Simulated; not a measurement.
# Sb (R-3m, 2 atoms in the cell): stress along the axis against strain, fitted and tested on a withheld row

System: Sb (R-3m, 2 atoms in the cell), 2 Sb in the cell. From the study “Sb (R-3m, 2 atoms in the cell) under uniaxial strain along c”.

Method: DFT PBEsol, scalar-relativistic, plane waves, PAW; PAW set soft_1. Settings shared by all rows: cutoff 420 eV, 12×12×12 k-mesh. Spin-orbit coupling is left out, which can matter for the heavy elements here. The PAW files were made for PBE; the program adapts parts of them to the functional of the run, but their partial waves stay those of PBE, an approximation that was not tested in this session. Only the zone centre was solved, so an instability at another wavevector cannot show here.

Stress is positive in compression; energies are extrapolated to zero smearing, and E0 is that at rest; the edges not held and the atoms are relaxed in each cell; all runs use 12×12×12 k points and Methfessel-Paxton smearing of 0.2 eV.

Results; the value marked ? is withheld:

```csv
strain (%),stress along the axis (GPa)
-4,1.814
-3,1.339
-2,?
-1,0.430
0,0.004
1,-0.394
2,-0.757
3,-1.084
4,-1.378
```

**Question.** Fit the rows given and predict the stress along the axis at strain = -2 %.

**Law.** Hooke's law makes the stress proportional to the strain at first, and higher-order elasticity bends the line, so a cubic is fitted; stress is positive in compression. In symbols, σ = c0 + c1 x + c2 x² + c3 x³, x in %, with stress along the axis in GPa.

**Fit.** Least squares on 8 rows gives c0 = 0.0051027, c1 = -0.411, c2 = 0.013377 and c3 = 7.5694e-4.

```csv
strain (%),computed,fit,computed − fit
-4,1.814,1.8147,-0.0007
-3,1.339,1.3381,0.0009
-1,0.430,0.4287,0.0013
0,0.004,0.0051,-0.0011
1,-0.394,-0.3918,-0.0022
2,-0.757,-0.7573,0.0003
3,-1.084,-1.0871,0.0031
4,-1.378,-1.3764,-0.0016
```

The slope at zero strain gives a Young’s modulus of −100 c1 = 41.1 GPa along c.

**Prediction.** At strain = -2 % the law predicts 0.8746 GPa. The computed value is 0.878 GPa, 0.0034 above the prediction (0.4 % of it). The row lies between fitted rows, so this is an interpolation. The miss is 2.1 times the rms residual of the fit, 0.0016.

Measured cost of this study's runs, whether or not they are used above (PBEsol, Sb, 2 atoms, k-mesh 12×12×12, cutoff 420 eV), all on 4 threads of Intel Xeon at 2.50GHz (Skylake/Cascade Lake), shared host:

| run | runs | wall time |
| --- | --- | --- |
| cell relaxation | 10 | 36 to 97 s each |
| DFPT phonons | 9 | 74 s to 2 min each |

[Logs are printed without paths, hosts, clocks, repeated set-up lines and the standing remarks that a program may print on its own settings, such as how far it seeks lower states.]

[Hosts, paths, dates, database ids (printed as entryN), source tags and the programs' standing remarks are cut or masked in the printed files.]
